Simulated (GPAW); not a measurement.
## BaTiO3: plasmons and their dispersion

What would EELS show for BaTiO3 at finite q?

Calculated with GPAW 26.7.0; DFT, PBE, plane-wave PAW (GPAW data sets), scalar-relativistic, RPA, finite momentum transfer.

## Step 1: Set-up

Symmetry: Pm-3m, No. 221, cubic system. The conventional cell has a = 4.006 Å, b = 4.006 Å, c = 4.006 Å, α = 90.00°, β = 90.00°, γ = 90.00°. Nearest to Ba lie 12 O at 2.83 Å. Nearest to Ti lie 6 O at 2.00 Å. O has 2 Ti at 2.00 Å and 4 Ba at 2.83 Å nearest. Farther neighbours and most contacts between anions are not listed.

As a file:

```
Ba Ti O
1.0
     4.00600    0.00000    0.00000
     0.00000    4.00600    0.00000
     0.00000    0.00000    4.00600
Ba Ti O
1 1 3
Direct
  0.50000 0.50000 0.50000
  0.00000 0.00000 0.00000
  0.00000 0.00000 0.50000
  0.00000 0.50000 0.00000
  0.50000 0.00000 0.00000
```

## Step 2: Ground state

First the ground state: is it a metal or has it a gap?

This step: DFT, PBE, plane-wave PAW (GPAW data sets), scalar-relativistic, ground state (GPAW 26.7.0).

gs.py

```python
from ase import Atoms
from ase.dft.bandgap import bandgap
from gpaw import GPAW, PW, FermiDirac

atoms = Atoms(['Ba', 'Ti', 'O', 'O', 'O'],
              cell=[[4.006000000000, 0.000000000000, 0.000000000000],
                    [0.000000000000, 4.006000000000, 0.000000000000],
                    [0.000000000000, 0.000000000000, 4.006000000000]],
              scaled_positions=[[0.500000000000, 0.500000000000, 0.500000000000],
                                [0.000000000000, 0.000000000000, 0.000000000000],
                                [0.000000000000, 0.000000000000, 0.500000000000],
                                [0.000000000000, 0.500000000000, 0.000000000000],
                                [0.500000000000, 0.000000000000, 0.000000000000]],
              pbc=[True, True, True])
atoms.calc = GPAW(mode=PW(500), xc='PBE', kpts={'size': (6, 6, 6), 'gamma': True},
                  occupations=FermiDirac(0.05), maxiter=150, txt='gs.txt')
print('energy (eV)', atoms.get_potential_energy())
print('Fermi level (eV)', atoms.calc.get_fermi_level())
print('valence electrons', atoms.calc.get_number_of_electrons())
print('gap (eV)', bandgap(atoms.calc, output=None)[0])
print('direct gap (eV)', bandgap(atoms.calc, direct=True, output=None)[0])
atoms.calc.write('gs.gpw')
```

Launch:

```sh
> OMP_NUM_THREADS=1 python gs.py
```

Numbers of over 12 decimals in the logs are rounded to 6 here.

What it wrote:

```text
__  _  _
 | _ |_)|_||  |
 |__||  | ||/\| - 26.7.0

Versions:
  Python: 3.12.14
  ASE:    3.29.0
  Numpy:  2.5.5
  Scipy:  1.18.1
  Libxc:  7.0.0

Input parameters:
  mode=PW(ecut=500.0),
  kpts=MonkhorstPack(size=(6, 6, 6), gamma=True),
  maxiter=150,
  occupations=Occupations(name='fermi-dirac', width=0.05, fixmagmom=False),
  xc=XC(name='PBE')

Diagonalizing LCAO Hamiltonian
Converting LCAO to pw mode
   .---------.
[...]
|         26 |        12.744 |     0.000 |
|         27 |        15.030 |     0.000 |

Gap: 1.781 eV
Transition (v -> c):
  (s=0, k=19, n=19, [0.50, 0.50, 0.50]) -> (s=0, k=0, n=20, [0.00, 0.00, 0.00])
Direct/indirect transitions are different
Direct gap: 1.916 eV
Transition at: (s=0, k=0, n=19, [0.00, 0.00, 0.00])

--- standard output ---
energy (eV) -38.190924
Fermi level (eV) 8.553735
valence electrons 40.0
gap (eV) 1.781388
direct gap (eV) 1.916472
[key lines of the parts left out:]
Converged in 10 steps
Free energy:     -38.190924
dipole moment: (-35.460440, -35.460440, -35.460440)  # |e|*Ang
```

Run time: 16 s. Hardware: 1 thread of Arm Neoverse V2, shared host; peak memory 0.17 GiB.

This step gave:

```
energy                 : -38.19 eV
Fermi energy           : 8.554 eV
gap on the k-mesh      : 1.781 eV
direct gap on the mesh : 1.916 eV
electrons              : 40
```

There is a gap, 1.78 eV on this mesh (points off the mesh can give less).

## Step 3: Bands for the response

The response needs many more empty bands than the density does.

This step: DFT, PBE, plane-wave PAW (GPAW data sets), scalar-relativistic, bands at fixed density (GPAW 26.7.0).

nscf.py

```python
from ase.dft.bandgap import bandgap
from gpaw import GPAW, FermiDirac

calc = GPAW('gs.gpw').fixed_density(kpts={'size': (8, 8, 8), 'gamma': True}, nbands=49, convergence={'bands': 43},
                                    occupations=FermiDirac(0.001), txt='nscf.txt')
print('gap (eV)', bandgap(calc, output=None)[0])
print('direct gap (eV)', bandgap(calc, direct=True, output=None)[0])
print('top band over the Fermi level (eV)', min(calc.get_eigenvalues(kpt=k)[42] for k in range(len(calc.get_ibz_k_points()))) - calc.get_fermi_level())
calc.write('full.gpw', mode='all')
```

Launch:

```sh
> OMP_NUM_THREADS=1 python nscf.py
```

What it wrote:

```text
Diagonalizing LCAO Hamiltonian
Converting LCAO to pw mode
convergence criteria:
- Maximum integral of absolute [eigenst]ate change: 4e-08 eV^2 / valence electron
maximum number of iterations: 150

SCF iterations
|iter     |      energy | eigst |  dens |
|iter:   1||             | +3.01 |       |
|iter:   2||             | +1.83 |       |
|iter:   3||             | +0.84 |       |
[...]
|iter:   9||             | -6.35 |       |
|iter:  10||             | -7.39 |       |
|iter:  11||             | -7.94c|       |
SCF steps: 11
  __  _  _
 | _ |_)|_||  |
 |__||  | ||/\| - 26.7.0

Versions:
  Python: 3.12.14
  ASE:    3.29.0
  Numpy:  2.5.5
  Scipy:  1.18.1
  Libxc:  7.0.0

Input parameters:
  mode=PW(ecut=500.0),
  convergence={'bands': 43},
  gpts=array([21, 21, 21]),
  kpts=MonkhorstPack(size=(8, 8, 8), gamma=True),
  maxiter=150,
  nbands=49,
  occupations=Occupations(name='fermi-dirac', width=0.001, fixmagmom=False),
  parallel={},
  xc=XC(name='PBE')

--- standard output ---
gap (eV) 1.781388
direct gap (eV) 1.916472
top band over the Fermi level (eV) 20.057683
```

It took 44 s on 1 thread; peak memory 0.22 GiB.

## Step 4: Loss at finite momentum

The inverse dielectric function at finite momentum is what electrons and inelastic X-rays measure.

This step: DFT, PBE, plane-wave PAW (GPAW data sets), scalar-relativistic, RPA, finite momentum transfer (GPAW 26.7.0).

eels.py

```python
import numpy as np
from gpaw.response.df import DielectricFunction

df = DielectricFunction('full.gpw', frequencies={'type': 'nonlinear', 'domega0': 0.03, 'omega2': 8},
                        ecut=60,
                        eta=0.15,
                        nbands=43,
                        txt='df.txt')
for i, q_c in enumerate([[0.1250000000, 0.0000000000, 0.0000000000], [0.2500000000, 0.0000000000, 0.0000000000], [0.5000000000, 0.0000000000, 0.0000000000]]):
    df.get_eels_spectrum(xc='RPA', q_c=np.array(q_c), filename=f'eels_{i}.csv')
```

Launch:

```sh
> OMP_NUM_THREADS=1 python eels.py
```

What it wrote:

```text
Using integrator: PointIntegrator
NonLinearFrequencyDescriptor(from 0.000 to 80.325 eV, 520 points)
Nonperiodic BCs:  [False False False]
Using integrator: PointIntegrator
NonLinearFrequencyDescriptor(from 0.000 to 80.325 eV, 520 points)
Nonperiodic BCs:  [False False False]

Calculating chi0 body with:
    Ground state adapter containing:
    Number of spins: 1
    Number of kpoints: 512
    Number of irreducible kpoints: 35
    Number of completely occupied states: 20
    Number of partially occupied states: 20

    Linear response parametrization:
    q_c: [0.125, 0.0, 0.0]
    Number of frequency points: 520
    Planewave cutoff: 60.0
    Number of bands: 43
    Number of planewaves: 77
    Broadening (eta): 0.15

Integrating chi0 body.

Symmetries of q_c:
    Direct symmetries (Uq -> q): 8
    Indirect symmetries (TUq -> q): 0
In total 8 allowed symmetries.

120 groups of equivalent kpoints. 76.5625% reduction.

Integral kind: spectral function
```

Elapsed: 31 s, on 1 thread; peak memory 0.42 GiB.

Read-outs, printed or worked out from the files:

```
centre of weight of the strongest loss peak in the window : 13.12 eV
```

The loss function −Im 1/ε(q,E) has structure finer than the step of the table below, so its rows give means over 0.5 eV, whole bins alone (the curve runs from 0 to 19.9 eV). Peaks (eV: height): q = 0.20 Å⁻¹ 13.25: 1.05; q = 0.39 Å⁻¹ 12.83: 0.952, 18.85: 0.483; q = 0.78 Å⁻¹ 12.75: 0.778, 16.34: 0.355, 18.97: 0.439.

The momentum lies along (1.00, 0.00, 0.00); shown as far as the bands summed reach, 20 eV. The loss function −Im 1/ε(q,E) by energy loss; means over each step:

```
energy loss (eV)  q = 0.20 Å⁻¹  q = 0.39 Å⁻¹  q = 0.78 Å⁻¹
             0.5        9.3e-4        8.2e-4        6.1e-4
             1.0       0.00204       0.00176       0.00129
             1.5       0.00374       0.00302       0.00213
             2.0       0.00960       0.00566       0.00335
             2.5        0.0233        0.0147       0.00578
             3.0        0.0415        0.0320        0.0153
             3.5        0.0628        0.0613        0.0489
             4.0        0.0992         0.119        0.0959
             4.5         0.150         0.157         0.107
             5.0         0.186         0.166         0.134
             5.5         0.191         0.164         0.128
             6.0         0.130         0.124         0.118
             6.5         0.117        0.0766        0.0930
             7.0         0.150        0.0845        0.0821
             7.5         0.174         0.112        0.0784
             8.0         0.156         0.138        0.0814
             8.5         0.186         0.158        0.0907
             9.0         0.222         0.181         0.109
             9.5         0.239         0.220         0.142
            10.0         0.261         0.253         0.167
            10.5         0.293         0.298         0.252
            11.0         0.364         0.350         0.305
            11.5         0.384         0.364         0.279
            12.0         0.524         0.500         0.379
            12.5         0.765         0.787         0.675
            13.0          1.00         0.939         0.742
            13.5         0.927         0.857         0.689
            14.0         0.623         0.622         0.552
            14.5         0.465         0.440         0.425
            15.0         0.405         0.394         0.298
            15.5         0.439         0.415         0.277
            16.0         0.407         0.416         0.325
            16.5         0.378         0.388         0.344
            17.0         0.368         0.337         0.290
            17.5         0.364         0.310         0.236
            18.0         0.381         0.362         0.286
            18.5         0.434         0.431         0.366
            19.0         0.434         0.460         0.425
            19.5         0.380         0.373         0.365
```

## Step 5: Summary of results

```
centre of weight of the strongest loss peak in the window (loss at finite momentum, q = 0.20 per Å) : 13.1 eV
```

**Reading.** At q = 0.20 Å⁻¹ the loss function has distinct maxima near 5.2 eV, 13.2 eV, 15.6 eV and 18.8 eV. Loss at finite momentum: the centre of weight of the main loss peak, taken over the points above half height, moves from 13.1 eV at q = 0.20 Å⁻¹ to 13.2 eV at 0.78 Å⁻¹. Heights and fine structure depend on the k-mesh and the broadening typed. Spin-orbit coupling is left out although heavy atoms are present. The window ends at 20 eV, and stronger loss can lie above it. Excitons are missing, and the PBE gap shifts the onset of loss.

[Machine, clock and banner lines and Python warnings are left out of the logs.]

[Logs are printed without paths, hosts, clocks, repeated set-up lines and the standing remarks that a program may print on its own settings, such as how far it seeks lower states.]

[Hosts, paths, dates, database ids (printed as entryN), source tags and the programs' standing remarks are cut or masked in the printed files.]
